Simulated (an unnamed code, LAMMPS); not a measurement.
## Free surface of aqueous N(CH3)4+ and formate, 4.3 mol of salt per kg of water at 300 K (180 atoms): cheaper and dearer calculations compared

Aim: see how far forces, energy and gap of free surface of aqueous N(CH3)4+ and formate, 4.3 mol of salt per kg of water at 300 K (180 atoms) move when the settings change, and what each change costs. A setting counts as converged where the r.m.s. difference of forces stays under 1 % of the r.m.s. force.

Method: Kohn-Sham DFT, PBE+D4, PAW (set soft_2), plane waves, in the unnamed code.

### 1. Starting point

The cell holds 180 atoms: 15 C, 3 N, 117 H and 45 O. Its edges and angles: a = 11.092 Å, b = 11.092 Å, c = 24.166 Å, α = 90.0°, β = 90.0°, γ = 90.0°. 39 H2O, 3 N(CH3)4+, 3 formate placed at random, at 1.01 g/cm³, as a film with 10 Å of vacuum; overlaps pushed apart, then 10 ps at 340 K with MMFF94 bonds, angles, torsions, charges and radii (Halgren, J. Comput. Chem. 17, 490 (1996)) in harmonic and 12-6 forms; SPC/E water (Berendsen, Grigera and Straatsma, J. Phys. Chem. 91, 6269 (1987)). Snapshot after 20 ps at 300 K and fixed volume. Vacuum lies along c.

Before any run, some limits are plain. The network of contacts between molecules at the start is that of the classical potential that made the cell, and needn't be the one that DFT or experiment would give. The concentration wasn't checked against solubility and may exceed it. Only the Γ point is sampled in the main run, in a cell whose shortest periodic width is 11 Å.

### 2. How the cell was made

A classical potential makes the cell.

This step: classical MD, MMFF94 bonds, angles, torsions, charges and radii (Halgren, J. Comput. Chem. 17, 490 (1996)) in harmonic and 12-6 forms; SPC/E water (Berendsen, Grigera and Straatsma, J. Phys. Chem. 91, 6269 (1987)) (LAMMPS 22 Jul 2025 - Update 4).

in.lmp

```
# free surface of aqueous N(CH3)4+ and formate, 4.3 mol of salt per kg of water
units real
atom_style full
boundary p p p
bond_style harmonic
angle_style harmonic
dihedral_style opls
improper_style harmonic
special_bonds lj 0 0 0.5 coul 0 0 0.75
read_data data.lmp
neigh_modify delay 0 every 1 check yes one 4000
comm_modify cutoff 12.0
timestep 0.5
thermo_style custom step time temp pe press density
thermo_modify norm yes
# push overlapping molecules apart
pair_style soft 2.6
pair_coeff * * 0.0
variable a equal ramp(1,60)
fix ad all adapt 1 pair soft a * * v_a
velocity all create 340 814569 mom yes dist gaussian
fix lim all nve/limit 0.03
fix lan all langevin 340 340 50 814570 zero yes
thermo 1000
run 3000 post no
unfix ad
pair_style lj/cut/coul/long 9.0
pair_modify mix arithmetic
pair_coeff 1 1 0.0678 3.3680   # C
pair_coeff 2 2 0.0721 3.3270   # N
pair_coeff 3 3 0.0216 2.5400   # H
pair_coeff 4 4 0.0763 3.0960   # O
pair_coeff 5 5 0.0678 3.4070   # C
pair_coeff 6 6 0.1553 3.1660   # O
# [... 20 lines left out ...]
compute msd all msd com yes
thermo 5000
fix md all nvt temp 300 300 100
run 20000 post no
print "== T300: mean square displacement over the hold $(c_msd[4]:%.2f) A^2"
unfix md
uncompute msd
write_dump all custom T300.dump id type xs ys zs modify sort id
```

On the command line:

```bash
$ lmp -in in.lmp -log none -nocite
```

Numbers of over 12 decimals in the logs are rounded to 6 here.

The program printed:

```text
LAMMPS (22 Jul 2025 - Update 4)
Reading data file ...
  orthogonal box = (0 0 0) to (11.09202 11.09202 24.1659)
  180 atoms
  orthogonal box = (0 0 0) to (11.09202 11.09202 24.1659)
  135 bonds
  138 angles
  108 dihedrals
  3 impropers
   Step          Time           Temp          PotEng         Press         Density
         0   0              340            0.23017599     1239.1626      0.59205521
      1000   500            364.30682      0.89444348     8455.8868      0.59205521
      2000   1000           346.35201      0.7514996      3521.6024      0.59205521
      3000   1500           339.94871      0.67730276     8827.4716      0.59205521
PPPM initialization ...
  G vector (1/distance) = 0.29636773
  grid = 8 8 12
  estimated relative force accuracy = 5.8965877e-05
   Step          Time           Temp          PotEng         Press         Density
[... 14 lines left out ...]
      2000   1000           341.53627     -3.8845144      724.96308      0.59205521
   Step          Time           Temp          PotEng         Press         Density
      2000   1000           436.67852     -4.171539       58.933068      0.59205521
[... 5 lines left out ...]
   Step          Time           Temp          PotEng         Press         Density
[... 4 lines left out ...]
   Step          Time           Temp          PotEng         Press         Density
[... 2 lines left out ...]
     25000   24000          306.00267     -4.4034467     -5915.6585      0.59205521
     30000   29000          323.916       -4.4630914      1555.0865      0.59205521
     35000   34000          272.33986     -4.4805035      172.99087      0.59205521
     37000   36000          271.99978     -4.441933       2168.5279      0.59205521
== T300: mean square displacement over the hold 12.45 A^2
```

The input also reads data.lmp (atoms, bonds and types; not printed here).

### 3. Plane-wave single point

This run is the reference for what follows, at a cutoff of 420 eV.

input.yaml

```yaml
crystal:
  lattice:
    - [11.09202, 0.0, 0.0]
    - [0.0, 11.09202, 0.0]
    - [0.0, 0.0, 24.1659]
  atoms:
    - { symbol: C, position: [0.77614, 0.17812, 0.47391] }
    - { symbol: "N", position: [0.68322, 0.09372, 0.44934] }
    - { symbol: C, position: [0.59217, 0.16776, 0.41826] }
    - { symbol: C, position: [0.62653, 0.02064, 0.49311] }
    - { symbol: C, position: [0.739, 0.01002, 0.40622] }
    - { symbol: H, position: [0.80798, 0.24172, 0.44546] }
    - { symbol: H, position: [0.74181, 0.23711, 0.50332] }
    - { symbol: H, position: [0.85518, 0.12798, 0.48424] }
    - { symbol: H, position: [0.63331, 0.21302, 0.38197] }
    - { symbol: H, position: [0.55925, 0.23024, 0.44591] }
    - { symbol: H, position: [0.5203, 0.11497, 0.40013] }
    - { symbol: H, position: [0.69616, 0.96697, 0.50872] }
    - { symbol: H, position: [0.55512, 0.97046, 0.47591] }
    - { symbol: H, position: [0.60233, 0.09183, 0.52332] }
    - { symbol: H, position: [0.78404, 0.07014, 0.37569] }
    - { symbol: H, position: [0.67625, 0.94872, 0.3883] }
    - { symbol: H, position: [0.81109, 0.95471, 0.42674] }
    - { symbol: C, position: [0.80458, 0.51426, 0.72974] }
    - { symbol: "N", position: [0.8953, 0.59231, 0.70495] }
    - { symbol: C, position: [0.86304, 0.71979, 0.71894] }
    - { symbol: C, position: [0.90077, 0.56848, 0.64579] }
    - { symbol: C, position: [0.01459, 0.54988, 0.73118] }
    - { symbol: H, position: [0.82489, 0.42046, 0.71297] }
    - { symbol: H, position: [0.8099, 0.50636, 0.77578] }
    - { symbol: H, position: [0.71871, 0.54419, 0.71932] }
    - { symbol: H, position: [0.76882, 0.73222, 0.70209] }
    - { symbol: H, position: [0.92654, 0.78715, 0.70223] }
    - { symbol: H, position: [0.85282, 0.72677, 0.76545] }
    - { symbol: H, position: [0.92859, 0.47582, 0.63895] }
    - { symbol: H, position: [0.97015, 0.62194, 0.63151] }
    - { symbol: H, position: [0.81609, 0.60216, 0.62955] }
    - { symbol: H, position: [0.01694, 0.56272, 0.77761] }
    [... 142 atom lines left out ...]
    - { symbol: O, position: [0.93466, 0.22015, 0.60595] }
    - { symbol: H, position: [0.94552, 0.14251, 0.62637] }
    - { symbol: H, position: [0.01251, 0.26562, 0.60569] }
    - { symbol: O, position: [0.55546, 0.03754, 0.29171] }
    - { symbol: H, position: [0.63, 0.07964, 0.27873] }
    - { symbol: H, position: [0.48318, 0.08734, 0.28228] }
kpoints:
  mp_grid: { grid: [1, 1, 1] }
hamiltonian:
  xc: pbe
  dispersion: d4
scf:
  occupations: { method: fixed }
output:
  forces: true
  populations: true
  dos:
    method: { smearing: { sigma: 0.08 } }
    de: 0.1
    projected: { site_lists: { C: [C], H: [H], "N": ["N"], O: [O] } }
  eigenvalues: true
  write_density: true
  write_potential: true
  volumetric_format: npy
```

On the command line:

```bash
$ dft run input.yaml --threads 8 --pin off --max-ram 15872MiB --backend cpu --events-out ev --progress --plain --runs-dir out
```

The program printed:

```text
Engine: dft, x86_64-unknown-linux-gnu
Pseudopotentials: kind: paw
Pseudopotential: C, paw, valence charge 4, recommended cutoff 420 eV (normal), C.paw
Pseudopotential: N, paw, valence charge 5, recommended cutoff 420 eV (normal), N.paw
Pseudopotential: H, paw, valence charge 1, recommended cutoff 420 eV (normal), H.paw
Pseudopotential: O, paw, valence charge 6, recommended cutoff 420 eV (normal), O.paw
[... 5 lines on functional and potentials left out ...]
Crystal: 180 atoms, lattice volume = 2973.201 Å³
Basis set: ecut = 420 eV, 58221 PW (Γ), exchange–correlation on 150×150×324 points (8 copies of the dense FFT grid, shifted against one another)
Bands: 411, of which v1, the nominal top of the filled ones, is band 231 counted from 1 (230 counted from 0)
Symmetry: 1 space group operations
Space group: P1 (ITA 1), of the structure as read, at distance tolerance 1.4e-4 Å
k-points: 1
[... 9 lines on functional and potentials left out ...]
Initial density: superposition of atomic densities (neutral atoms: chi_scale 0, normalization atom), corrected by the library's trained network
Initial wavefunctions: pseudopotential atomic-orbital guess
Functional: x = pbe(κ = 0.804, μ = 0.219515), c = pbe(β = 0.066725)
SCF iter   1: F=—  HF=-32329.646151 eV  |F-HF|=—  |Δ(HF+E_count)|=         —  Δρ=3.15e-3  dr2=4.30e-1  ethr=1.77e-3  ⟨swp⟩=5.0  Hψ=1448  notcnv=0  defer=177
preconditioner: auto → Resta (q_TF=auto, 2.000 Å⁻¹)  ε∞=1.8  [insulator: Δε(μ)=3.782 eV  Ē_g=16.388 eV  n_scr=402 (ndim 8)  ℏωp=14.5 eV  f_vac=0.507  ε∞_Penn≈1.8  vacuum switching on, ρ_ref=1.9e-2 e/Å³]
SCF iter   2: F=—  HF=-32329.495313 eV  |F-HF|=—  |Δ(HF+E_count)|=   1.51e-1  Δρ=1.51e-3  dr2=6.69e-2  ethr=9.31e-5  ⟨swp⟩=2.0  Hψ=648  notcnv=0  defer=178
SCF iter   3: F=—  HF=-32329.474799 eV  |F-HF|=—  |Δ(HF+E_count)|=   2.05e-2  Δρ=7.69e-4  dr2=1.74e-2  ethr=1.45e-5  ⟨swp⟩=3.0  Hψ=468  notcnv=0  defer=178
SCF iter   4: F=—  HF=-32329.473512 eV  |F-HF|=—  |Δ(HF+E_count)|=   1.29e-3  Δρ=3.97e-4  dr2=4.06e-3  ethr=3.77e-6  ⟨swp⟩=3.0  Hψ=705  notcnv=0  defer=178
SCF iter   5: F=—  HF=-32329.473171 eV  |F-HF|=—  |Δ(HF+E_count)|=   3.41e-4  Δρ=1.38e-4  dr2=4.43e-4  ethr=8.79e-7  ⟨swp⟩=3.0  Hψ=555  notcnv=0  defer=178
SCF iter   6: F=—  HF=-32329.473194 eV  |F-HF|=—  |Δ(HF+E_count)|=   2.23e-5  Δρ=3.69e-5  dr2=2.61e-5  ethr=9.59e-8  ⟨swp⟩=2.0  Hψ=463  notcnv=0  defer=177
SCF iter   7: F=—  HF=-32329.472966 eV  |F-HF|=—  |Δ(HF+E_count)|=   2.28e-4  Δρ=1.27e-5  dr2=3.03e-6  ethr=5.64e-9  ⟨swp⟩=2.0  Hψ=466  notcnv=0  defer=176
SCF iter   8: F=—  HF=-32329.472968 eV  |F-HF|=—  |Δ(HF+E_count)|=   1.95e-6  Δρ=5.32e-6  dr2=5.87e-7  ethr=6.56e-10  ⟨swp⟩=2.0  Hψ=466  notcnv=0  defer=176
SCF iter   9: F=-32329.472968 eV  HF=-32329.472968 eV  |F-HF|=6.01e-9  |Δ(HF+E_count)|=   2.03e-7  Δρ=1.79e-6  dr2=6.68e-8  ethr=2.16e-11  ⟨swp⟩=25.0  Hψ=4652  notcnv=0
SCF 1 converged in 9 iterations: F = -32329.472968 eV  dr2 = 6.68e-8
  greatest PAW one-centre occupation: 0.874 electrons in one spin orbital (limit 2), on the O atom at site 53 (counted from 0), in its partial waves of l = 0
WARN: The output density's exchange-correlation potential varies sharply where the density is thin. Do not read a vacuum level from v_tot or v_xc, or from such a field of the output density. On a cell that repeats whose density bears no net charge and no dipole along the vacuum's axis use v_es (v_loc + v_h of the components); [...]
SCF converged after 9 iterations
Free energy (F): -32329.472968 eV
Harris-Foulkes:  -32329.472968 eV  (|F-HF|=6.01e-9)
Internal energy: -32329.472968 eV  (E = F + TS)
E sigma→0 (E₀):  -32329.472968 eV
Fermi energy:    -3.018638 eV
--- Per-component energies (eV) ---
  E_band       = -5067.493061
  E_kinetic    = 11247.374389
  E_local      = -160827.797024  (includes V_loc(G=0)·N_el)
  E_nonlocal   = 2910.412258
  E_hartree    = 75069.517107
  E_xc         = -5235.116100
  E_vxc        = -6662.871305  (∫ρ·V_xc dr)
  E_paw        = -9073.428970  (= ΣΔE_a)
  E_vpaw       = -1873.623106  (= ΣTr[D̂ρ^β])
  E_aug_tail   = -0.031685  (compensation charges beyond the density's cutoff)
  E_ewald      = 53585.397824
  E_disp       = -5.800766  (pairwise vdW)
  E_smearing   = -0.000000  (= −TS)
  E_closure    = -0.000000  (closes the sum)
  Σ components = -32329.472968   (vs F -32329.472968, Δ=0.00e0)
--- Forces (eV/Å), atoms counted from 1 ---
  atom   1  C      0.16211769    -1.69742761    -1.35298161
  atom   2  N      0.41602645     0.05428899    -2.17288244
  atom   3  C      0.85125113    -0.68433176    -1.67941128
  atom   4  C      0.24252159     2.76774503     0.35445009
  atom   5  C      2.42831565     0.93631094     1.00199968
  atom   6  H      0.32057443     0.93022402    -1.93868944
  atom   7  H     -1.04075493     0.60621761     2.00214346
  atom   8  H      0.47068664    -0.64513114     0.92927823
  atom   9  H      0.25383512    -0.07067570     0.61973583
  atom  10  H     -1.09326424     1.74852142     1.45851130
  atom  11  H     -0.28937370    -0.61319541     0.31127165
  atom  12  H      1.09622851    -1.23087004     0.85988434
  atom  13  H     -1.13761623    -0.61454107    -0.29823625
  atom  14  H     -0.44831750    -1.07154338    -0.07561619
[...]
atom 179  H     -0.65678597    -0.03173289     0.46990588
  atom 180  H      0.53427860     0.23655117     0.00019741
  max |Σ_I F_I| component: 2.67e-4 eV/Å
--- Band table (eV) ---
  k-point 0: bands = ["-25.6410", "-25.1720", "-24.9131", "-24.0072", [... 395 levels ...], "8.0220", "8.0439", "8.0656", "8.1021", "8.1245", "8.1798", "8.1895", "8.2294", "8.2414", "8.2522", "8.2593", "8.2913"]
--- Löwdin populations: 180 sites ---
  site symbol       q [e]
     0      C      4.4009
     1      N      4.8471
     2      C      4.3633
[...]
179      H      0.6184
  spilling = 0.012273 (of n_electrons = 462.000000)
```

Elapsed: 26 s, on 8 threads of Intel Xeon Platinum 8259CL at 2.50GHz (Skylake/Cascade Lake), shared host; peak memory 3.7 GiB.

The program notes that the exchange-correlation potential is rough where the density is thin.

The run gave:

```
free energy                                      : -32329.4730 eV
free energy per atom                             : -179.6082 eV/atom
SCF cycles                                       : 9
r.m.s. force component                           : 0.7194 eV/Å
longest force                                    : 3.575 eV/Å
Fermi energy                                     : -3.019 eV
gap (highest filled to lowest empty level) : 3.071 eV
spilling of the projection                       : 0.01227
```

The r.m.s. force component of 0.72 eV/Å sets the scale for the differences below.

### 4. Own harder PAW set (930 eV)

Another set of potentials is tried, to see how much of the result hangs on them. Both sets freeze the same number of core electrons. Besides, the cutoff goes from 420 to 930 eV.

This step: Kohn-Sham DFT, PBE+D4, PAW (dft set), plane waves (unnamed code).

input.yaml, the sections that differ from step 3:

```yaml
hamiltonian:
  xc: pbe
  dispersion: d4
  pseudopotentials: { kind: paw, source: dft }
output:
  forces: true
  populations: intrinsic
  dos:
    method: { smearing: { sigma: 0.15 } }
    de: 0.1
    projected: { site_lists: { C: [C], H: [H], "N": ["N"], O: [O] } }
  eigenvalues: true
# crystal, kpoints, scf: as in step 3
```

The program printed:

```text
[...]
Crystal: 180 atoms, lattice volume = 2973.201 Å³
Basis set: ecut = 930 eV, 191489 PW (Γ), exchange–correlation on 250×250×540 points (8 copies of the dense FFT grid, shifted against one another)
Bands: 411, of which v1, the nominal top of the filled ones, is band 231 counted from 1 (230 counted from 0)
Symmetry: 1 space group operations
[...]
k-points: 1
[...]
SCF iter   1: F=—  HF=-32413.549315 eV  |F-HF|=—  |Δ(HF+E_count)|=         —  Δρ=1.01e-1  dr2=2.71e2  ethr=3.10e-3  ⟨swp⟩=4.0  Hψ=1661  notcnv=0  defer=177
[...]
SCF iter  11: F=—  HF=-32330.055596 eV  |F-HF|=—  |Δ(HF+E_count)|=   3.55e-8  Δρ=4.37e-6  dr2=3.01e-7  ethr=7.81e-10  ⟨swp⟩=2.0  Hψ=458  notcnv=0  defer=176
SCF iter  12: F=-32330.055596 eV  HF=-32330.055596 eV  |F-HF|=7.40e-9  |Δ(HF+E_count)|=   9.98e-8  Δρ=1.79e-6  dr2=5.28e-8  ethr=2.16e-11  ⟨swp⟩=25.0  Hψ=4131  notcnv=0
SCF 1 converged in 12 iterations: F = -32330.055596 eV  dr2 = 5.28e-8
[...]
SCF converged after 12 iterations
Free energy (F): -32330.055596 eV
[...]
Internal energy: -32330.055596 eV  (E = F + TS)
E sigma→0 (E₀):  -32330.055596 eV
Fermi energy:    -3.022984 eV
[...]
Σ components = -32330.055596   (vs F -32330.055596, Δ=0.00e0)
--- Forces (eV/Å), atoms counted from 1 ---
  atom   1  C      0.17015209    -1.68250648    -1.34805085
  atom   2  N      0.41824229     0.05470700    -2.17423168
  atom   3  C      0.83724496    -0.67142933    -1.67549963
  atom   4  C      0.23883390     2.75267748     0.36167553
[...]
atom 180  H      0.55059244     0.22459692     0.00502206
  max |Σ_I F_I| component: 1.06e-4 eV/Å
--- Band table (eV) ---
[...]
--- intrinsic populations: 180 sites ---
  site symbol       q [e]
     0      C      4.4503
     1      N      4.9327
     2      C      4.4079
[...]
179      H      0.6255
  spilling = -0.000000 (of n_electrons = 462.000000)
```

Run time: 99 s. Hardware: 8 threads; peak memory 12 GiB; 12 min of CPU time.

Keys that differ from the reference: hamiltonian.pseudopotentials.kind = "paw" and hamiltonian.pseudopotentials.source = "dft".

Forces differ from the reference by 9.9 meV/Å r.m.s., 1.4 % of their size; the gap by +0.0067 eV. It took 99 s and 12 cycles; the reference's time can't be set against it, since the two runs asked for unlike analyses.

### 5. Support functions high

With localised support functions most steps grow linearly with size, though the diagonalisation grows faster unless the density matrix is cut; this run measures error and cost at this size.

This step: Kohn-Sham DFT, PBE+D4, PAW (set soft_2), localised support functions (high) (unnamed code).

input.yaml, the sections that differ from step 4:

```yaml
hamiltonian:
  xc: pbe
  dispersion: d4
scf:
  occupations: { method: fixed }
  eigensolver: { kind: { support_functions: { accuracy: high } } }
  mixing: { beta: 0.2 }
  max_iter: 150
output:
  forces: true
  populations: true
  dos:
    method: { smearing: { sigma: 0.1 } }
    de: 0.1
    projected: { site_lists: { C: [C], H: [H], "N": ["N"], O: [O] } }
  eigenvalues: true
# crystal, kpoints: as in step 4
```

The program printed:

```text
Warning: scf.eigensolver.kind.support_functions: disabling space-group detection — the functions' gradient is summed over unrotated k-points, so no spatial operation reduces the k-mesh or symmetrises the density; time reversal is kept, so that k and −k are solved as one point where they differ and the mesh holds both, and exact exchange and, on two spinor components, a DFT+U term hold to it where the run has them: [...]
Warning: basis.ecutwfc = 631 eV, auto-derived: no grid that the accuracy of the support functions lays serves the files at the lower one that their records recommend; a deck with other species or settings can derive another value
settings of this run that can trade accuracy for cost: scf.eigensolver.kind.support_functions [...]
Engine: dft, x86_64-unknown-linux-gnu
Pseudopotentials: kind: paw
Pseudopotential: C, paw, valence charge 4, recommended cutoff 420 eV (normal), C.paw
Pseudopotential: N, paw, valence charge 5, recommended cutoff 420 eV (normal), N.paw
Pseudopotential: H, paw, valence charge 1, recommended cutoff 420 eV (normal), H.paw
Pseudopotential: O, paw, valence charge 6, recommended cutoff 420 eV (normal), O.paw
[... 5 lines on functional and potentials left out ...]
Error: memory limit exceeded: the `scf loop` phase needs 16.02 GiB against the run's memory maximum of 15.50 GiB; largest carriers: support functions 10.39 GiB, kept support functions 1.88 GiB, density mixer 1.28 GiB, ion tables 0.80 GiB, unmodelled-tail allowance 0.47 GiB; [...]
with nothing else changed it takes a maximum of at least 16.03 GiB, with nothing to spare, and 17.63 GiB leaves up to a tenth: --max-ram 17.63GiB where that set the maximum, else more of the term that did, and with no share typed, where 17.63 GiB is over 0.88 of the host's memory or its container's limit, [...]
```

The job ended after 7 s (8 threads; peak memory 1 GiB).

The run ended with an error.

The program's message: “Error: memory limit exceeded: the `scf loop` phase needs 16.02 GiB against the run's memory maximum of 15.50 GiB; largest carriers: support functions 10.39 GiB, kept support functions 1.88 GiB, densit …”

The refusal is over memory: the job needs 16.02 GiB where 15.50 GiB were allowed.

(Part 1 of 3 ends here.)

[Logs are printed without paths, hosts, clocks, repeated set-up lines and the standing remarks that a program may print on its own settings, such as how far it seeks lower states.]

[Hosts, paths, dates, database ids (printed as entryN), source tags and the programs' standing remarks are cut or masked in the printed files.]

[The MMFF94 radii named for the starting cell were scaled by 0.96; in molecules described by MMFF94, hydrogen bound to N, O or S took a small fixed 12-6 site in their place.]
